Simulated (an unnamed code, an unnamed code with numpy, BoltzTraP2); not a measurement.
**What limits the mobility in LiF (Griceite)**

Estimate the carrier mobilities of LiF (Griceite) from masses, dielectric constants, phonons and deformation potentials.

Program: the unnamed code. Level of theory: DFT LDA, scalar-relativistic, plane waves, PAW. Results are calculated unless marked as measured.

Most raw output is cut from this account.

## (1) Set-up

The structure is cubic, space group Fm-3m (No. 225). Conventional cell: a = 4.028 Å, b = 4.028 Å, c = 4.028 Å, α = 90.00°, β = 90.00°, γ = 90.00°. Nearest to Li lie 6 F at 2.01 Å. F has 6 Li at 2.01 Å nearest. Farther neighbours and most contacts between anions are not listed.

## (2) Run at the given cell

The cell keeps its given size, so that the results do not carry the functional's error in volume. Symmetry or small forces leave the ions in place.

input.yaml reads:

```yaml
crystal:
  lattice:
    - [0.0, 2.014, 2.014]
    - [2.014, 0.0, 2.014]
    - [2.014, 2.014, 0.0]
  atoms:
    - { symbol: Li, position: [0.0, 0.0, 0.0] }
    - { symbol: F, position: [0.5, 0.5, 0.5] }
kpoints:
  mp_grid: { grid: [10, 10, 10] }
hamiltonian:
  xc: lda
scf:
  occupations: { method: gaussian, width: 0.02 }
output:
  forces: true
  stress: true
  eigenvalues: true
  populations: true
```

On the command line:

```console
> dft run input.yaml --threads 4 --pin off --max-ram 9216MiB --backend cpu --events-out ev --progress --plain --runs-dir out
```

Elapsed: 0.29 s, on 4 threads of Arm Neoverse V2, shared host; peak memory 0.25 GiB.

Numbers from this step:

- free energy: -998.6663 eV
- pressure: -6.459 GPa
- energy per atom: -499.3332 eV
- volume per atom: 8.169 Å³
- VBM k: 0, 0, 0
- CBM k: 0, 0, 0
- gap on the ground-state mesh: 8.843 eV
- direct gap on the ground-state mesh: 8.843 eV

At this level the gap is 8.84 eV on the k-mesh of the self-consistent run, which can miss the band edges.

## (3) Effective masses

Central differences along 13 directions give the curvature at each extremum. Two step lengths are used, which the caption names.

input.yaml, the sections that differ from step 2:

```yaml
scf:
  occupations: { method: gaussian, width: 0.01 }
  n_extra_bands: 8
output:
  eigenvalues: true
  eigenstates:
    kpoints:
      - [0.0, 0.0, 0.0]
      - [0.0, 0.002564304, 0.002564304]
      - [0.002564304, 0.0, 0.002564304]
      - [0.002564304, 0.002564304, 0.0]
      - [0.001813237, 0.001813237, 0.003626474]
      - [-0.001813237, 0.001813237, 0.0]
      - [0.001813237, 0.003626474, 0.001813237]
      - [-0.001813237, 0.0, 0.001813237]
      [... 98 more points cut here ...]
checkpoint:
  read: start.run
  write: ck
  compress: false
  write_wavefunctions: false
  write_every: 100000
# crystal, kpoints, hamiltonian: as in step 2
```

Wall time 0.42 s (4 threads); peak memory 0.24 GiB; 1.1 s of CPU time.

Numbers from this step:

| Property | Result |
| --- | --- |
| gap | 8.841 eV |
| least direct gap at the extrema | 8.843 eV |

Principal masses from central differences at 0.008 and 0.03 1/Å; none where several bands meet, where no mass tensor could be fitted or where the gap at the point is too small for a parabola. Band extrema:

```
      band     point  k1      k2       k3  valleys in the zone  degeneracy  E - E_VBM (eV)  direct gap there (eV)  m1 (m_e)  m2 (m_e)  m3 (m_e)  DOS mass of one valley (m_e)  conductivity mass (m_e)  non-parabolicity (1/eV)
conduction         Γ   0       0        0                    1           1           8.841                  8.843       0.9       0.9       0.9                           0.9                      0.9                        -
   valence  Γ-K 0.19   0  0.0705  -0.0705                   12           1               0                  9.221         -         -         -                             -                        -                        -
```

The refined gap is 8.841 eV, within a few meV of the value on the ground-state mesh.

## (4) Deformation potentials

Levels of different cells share no zero. Differences between bands need none; single edges are taken against the potential at the nuclei and a deep semicore band.

This step: DFT LDA, scalar-relativistic, plane waves, PAW (unnamed code with numpy post-processing).

This step gave:

| Item | Value |
| --- | --- |
| bulk modulus | 58.3 GPa |
| conduction volume potential | -6.603 eV, from the deepest semicore band |
| valence volume potential | 2.345 eV, from the deepest semicore band |
| C11 | 97.7 GPa |
| C12 | 38.5 GPa |
| C44 | 61.1 GPa |
| effective acoustic potentials | 6.6 eV, electrons, as the scattering model takes them: the volume part, with a shear part where a uniaxial potential or b and d were obtained; below cubic symmetry the r.m.s. over the strain directions that were run, each counted once |
| volume deformation potential of the gap | -8.948 eV, dE_gap/dlnV |
| pressure coefficient of the gap | 153.5 meV/GPa |

Central differences at +-0.005; hydro per unit volume strain; trig: xy = yz = xz; mean over a degenerate set; potential at the nuclei: smooth potential under a Gaussian of 0.2 Å, mean over atoms; neither reference gives absolute potentials. Deformation, by row:

```
strain        band     point  kx (Å⁻¹)  ky (Å⁻¹)  kz (Å⁻¹)  dE/d(strain), from the electrostatic potential at the nuclei (eV)  the same from the deepest semicore band (eV)  lowest branch less the mean (eV)  highest branch less the mean (eV)
 hydro  conduction         Γ         0         0         0                                                             -7.926                                        -6.603                                 -                                  -
 hydro     valence  Γ-K 0.19         0      0.22     -0.22                                                              1.021                                         2.345                                 -                                  -
    zz  conduction         Γ         0         0         0                                                             -7.929                                        -6.598                                 -                                  -
    zz     valence  Γ-K 0.19         0      0.22     -0.22                                                              1.306                                         2.637                                 -                                  -
    zz     valence  Γ-K 0.19      0.22     -0.22         0                                                              0.442                                         1.773                                 -                                  -
  trig  conduction         Γ         0         0         0                                                             -0.011                                        -0.004                                 -                                  -
  trig     valence  Γ-K 0.19         0      0.22     -0.22                                                             -4.674                                        -4.668                                 -                                  -
  trig     valence  Γ-K 0.19     -0.22         0     -0.22                                                              5.214                                          5.22                                 -                                  -
```

One per cent more volume, by uniform scaling, moves the gap of 8.84 eV by -89 meV.

## (5) Zone-centre phonons and dielectric response

The response to fields and displacements at Γ gives ε∞, the Born charges and the optical modes.

This step: DFT LDA, scalar-relativistic, plane waves, PAW (unnamed code).

input.yaml, the sections that differ from step 3:

```yaml
scf:
  occupations: { method: fixed }
output:
  eigenvalues: true
phonons:
  method: dfpt
  dielectric: true
  rigid_motions: translations
# crystal, kpoints, hamiltonian: as in step 3
# checkpoint: removed
```

Wall time 2.9 s (4 threads); peak memory 0.31 GiB.

This step gave:

```
Γ frequencies : 0, 0, 0, 259.3, 259.3, 259.3 cm⁻¹ (negative: imaginary), no LO-TO term
point group   : m-3m
```

ε∞:

```
2.09 0.00 0.00
0.00 2.09 0.00
0.00 0.00 2.09
```

ε₀ (ions relaxed, fixed cell):

```
11.81  0.00  0.00
 0.00 11.81  0.00
 0.00  0.00 11.81
```

Born charge (rows field, columns displacement) (e), principal values of the symmetric part by kind of site:

```
atom  atoms with these values    low  middle   high   mean
 Li1                        1   1.05    1.05   1.05   1.05
  F2                        1  -1.05   -1.05  -1.05  -1.05
```

In full for Li1:

```
1.05 0.00 0.00
0.00 1.05 0.00
0.00 0.00 1.05
```

Transverse modes. Infrared lines, with heights relative to the strongest:

| position (cm⁻¹) | label | IR intensity ((D/A)^2/amu), degenerate modes summed, relative |
| --- | --- | --- |
| 259 | T1u | 100 |

No LO-TO term; unit eigenvectors of the mass-weighted matrix. Modes at Γ, with each element's share of the kinetic energy:

```
mode  frequency (cm⁻¹)  symmetry  Li %  F %
   1               0.0       T1u    27   73
   2               0.0       T1u    27   73
   3               0.0       T1u    27   73
   4             259.3       T1u    73   27
   5             259.3       T1u    73   27
   6             259.3       T1u    73   27
```

Displacements in mode 4 (259.3 cm⁻¹), the largest set to 1:
```
Li1  0.00  0.00  1.00
F2   0.00  0.00 -0.37
```

The ions raise the dielectric constant from 2.09 to 11.8, as means over the axes. At Γ itself the modes leave out the LO-TO term; with it the longitudinal polar modes lie above their transverse partners.

## (6) Polaron and mobility models

The masses and dielectric data now enter closed formulas: Feynman's polaron for polar coupling.

This step: DFT LDA, scalar-relativistic, plane waves, PAW (unnamed code with numpy post-processing).

This step gave:

```yaml
electron_hydrogenic_level: 87.8 meV, effective-mass donor or acceptor, conductivity mass and static constant
electron_bohr_radius: 6.95 Å
```

Isotropic Froehlich model, one effective LO mode; binding, v, w, mass and radius near 0 K, while the mobility takes v and w at 300 K. Polarons, by row:

```csv
carrier,Froehlich alpha,alpha hw (meV),Feynman binding energy (meV),v,w,model mass v²/w² (band masses),radius (Å),Hellwarth mobility at 300 K (cm²/Vs)
electron,4.98,381,416,4.02,2.08,3.72,7.52,3.55
hole,10.3,788,1090,13.5,1.18,130,1.7,0.433
```

Polar modes alone. Electron mobility, Hellwarth polaron against temperature:

```csv
temperature (K),"electron mobility, Hellwarth polaron (cm²/Vs)"
100,536
150,41.1
200,11.9
300,3.55
400,2
500,1.47
700,1.1
```

Polar modes alone. Table of hole mobility, Hellwarth polaron by temperature:

| temperature (K) | hole mobility, Hellwarth polaron (cm²/Vs) |
| --- | --- |
| 100 | 276 |
| 150 | 13.2 |
| 200 | 2.64 |
| 300 | 0.433 |
| 400 | 0.149 |
| 500 | 0.0744 |
| 700 | 0.0358 |

Formulas: α = (e²/4πε₀ħ)(1/ε∞ − 1/ε₀)√(m/2ħω) with the density-of-states mass of one valley; Feynman's variational v and w at temperature (Ōsaka), with Hellwarth's mobility on the conductivity mass; acoustic rate ∝ D² kT g(E)/C; Brooks–Herring impurities; elastic rates added at each energy, and the polar term solved with its in-scattering on Rode's ladder of energies E ± ħω; hydrogenic level 13.6 eV · m/ε₀² on the conductivity mass.

The models took:

| Item | Value |
| --- | --- |
| masses from | DFT LDA, scalar-relativistic, plane waves, PAW  |
| coupling from | DFT LDA, scalar-relativistic, plane waves, PAW  |
| ε∞ | 2.091  |
| ε static | 11.81  |
| LO energy | 76.41 meV, effective (Hellwarth-Biaggio B) |
| longitudinal modulus | 122.9 GPa |
| potential reference | deepest semicore band  |
| electron DOS mass | 0.9 m_e, one valley and band |
| electron conductivity mass | 0.9 m_e |
| electron valleys or bands | 1  |
| hole DOS mass | 3.85 m_e, one valley and band |
| hole conductivity mass | 3.28 m_e |
| hole valleys or bands | 12  |

## (7) What came out

```yaml
electron_polaron: α = 4.98, binding 416 meV, Hellwarth mobility (polar modes) 3.55 cm²/Vs at 300 K
hole_polaron: α = 10.3, binding 1090 meV, Hellwarth mobility (polar modes) 0.433 cm²/Vs at 300 K
electron_hydrogenic_level: 87.8 meV, effective-mass donor or acceptor, conductivity mass and static constant
electron_bohr_radius: 6.95 Å
```

The electron couples with intermediate strength. The hole couples strongly (α over 6): the continuum model fails near the lattice spacing, and a small polaron is likely. No relaxation-time mobility is given for the electron: its polar coupling is too strong for a scattering picture. No relaxation-time mobility is given for the hole: its polar coupling is too strong for a scattering picture. The continuum model cannot tell whether a carrier traps itself on a few atoms, as holes do in many halides and oxides. The polaron radius of the hole lies under the size of the cell, where the continuum picture fails. These are closed-form models on parabolic, isotropic bands, good for trends. They leave out intervalley, optical deformation and piezoelectric scattering, so where polar coupling is weak the mobilities can be several times too high, for holes up to ten times. Semilocal functionals usually give gaps that are too small, and light masses that are too light along with them. The cell is held at the given size, where this functional leaves a pressure of -6.5 GPa; gaps, masses and elastic constants belong to that cell. Heavy hole masses rest on level differences of a few meV, which the changing plane-wave count disturbs at this cutoff; they can be off by a quarter.

[Launcher and loader lines and one remark on files are left out of these logs.]

[Logs are printed without paths, hosts, clocks, repeated set-up lines and the standing remarks that a program may print on its own settings, such as how far it seeks lower states.]

[Hosts, paths, dates, database ids (printed as entryN), source tags and the programs' standing remarks are cut or masked in the printed files.]
